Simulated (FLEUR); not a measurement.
### Collinear magnetic orders of MnCuO2 (Crednerite) with FLEUR

The structure is monoclinic, space group C2/m (No. 12). Conventional cell: a = 5.530 Å, b = 2.884 Å, c = 5.898 Å, α = 90.00°, β = 104.60°, γ = 90.00°. Mn has 6 O at 1.79 to 2.24 Å nearest. Cu has 2 O at 2.04 Å nearest. Nearest to O lie 3 Mn at 1.79 to 2.24 Å and 1 Cu at 2.04 Å. Farther neighbours and most contacts between anions are not listed.

```xyz
8
Lattice="2.7650 -1.4420 0.0000 5.5300 2.8840 0.0000 -1.4867 0.0000 5.7075" Properties=species:S:1:pos:R:3 pbc="T T T"
Mn    0.0000    0.0000    0.0000
Mn    2.7650    1.4420    0.0000
Cu    2.0216    0.0000    2.8538
Cu    4.7866    1.4420    2.8538
O     2.0879    0.0000    0.8162
O     4.8529    1.4420    0.8162
O     1.9554    0.0000    4.8914
O     4.7204    1.4420    4.8914
```

- method: PBE with U = 6 eV on Cu d and U = 4 eV on Mn d; all-electron FLAPW, Dirac cores, scalar-relativistic bands
- program: FLEUR MaX-R8.1
- settings of one run: kmax 4.4 1/bohr, gmax 13.2 1/bohr, muffin tin radii Mn: 2.11, Cu: 2.57, O: 1.19 bohr, lmax Mn: [8, 6], Cu: [10, 8], O: [6, 4], hist occupations, smearing width 0.05 eV, mixer Anderson, mixing 0.05, max iterations 120, stop 0.0001 me/bohr³, collinear spin, 10×5×4 k-mesh, double counting FLL, mesh matched on, starting moments 4.5 -4.5 1 -1 0 0 0 0 μB
- cost: 5 runs, 63 min in all on 4 MPI ranks of Arm Neoverse V1, shared host (the runs of this entry)
- notes: The database entry behind the starting cell differs from later determinations by our own check (a about 1 % short, old inner coordinates). Only 5 starts were tried; other patterns of signs, canted and longer-period orders were not.
- lowest state found: antiferromagnetic (initial antiferro q=(0,1/2,0) +-+-)
- largest site spin moment: 3.55 μB
- next finished state: antiferromagnetic, 36.2 meV a seeded atom higher
- spinless run over the lowest (under a U no clean measure of the moments): 1643 meV a seeded atom

The lowest state found is antiferromagnetic, reached from the start antiferro q=(0,1/2,0) +-+-, with moments up to 3.55 μB. The next finished state costs 36 meV a seeded atom.

[Logs and program files are shortened in this print: banners, set-up blocks, solver, clock and traceback lines can be left out without a mark of their own.]

[Logs are printed without paths, hosts, clocks, repeated set-up lines and the standing remarks that a program may print on its own settings, such as how far it seeks lower states.]

[Hosts, paths, dates, database ids (printed as entryN), source tags and the programs' standing remarks are cut or masked in the printed files.]

[Where a cell is said to come from a database of computed structures, the database is the Materials Project.]
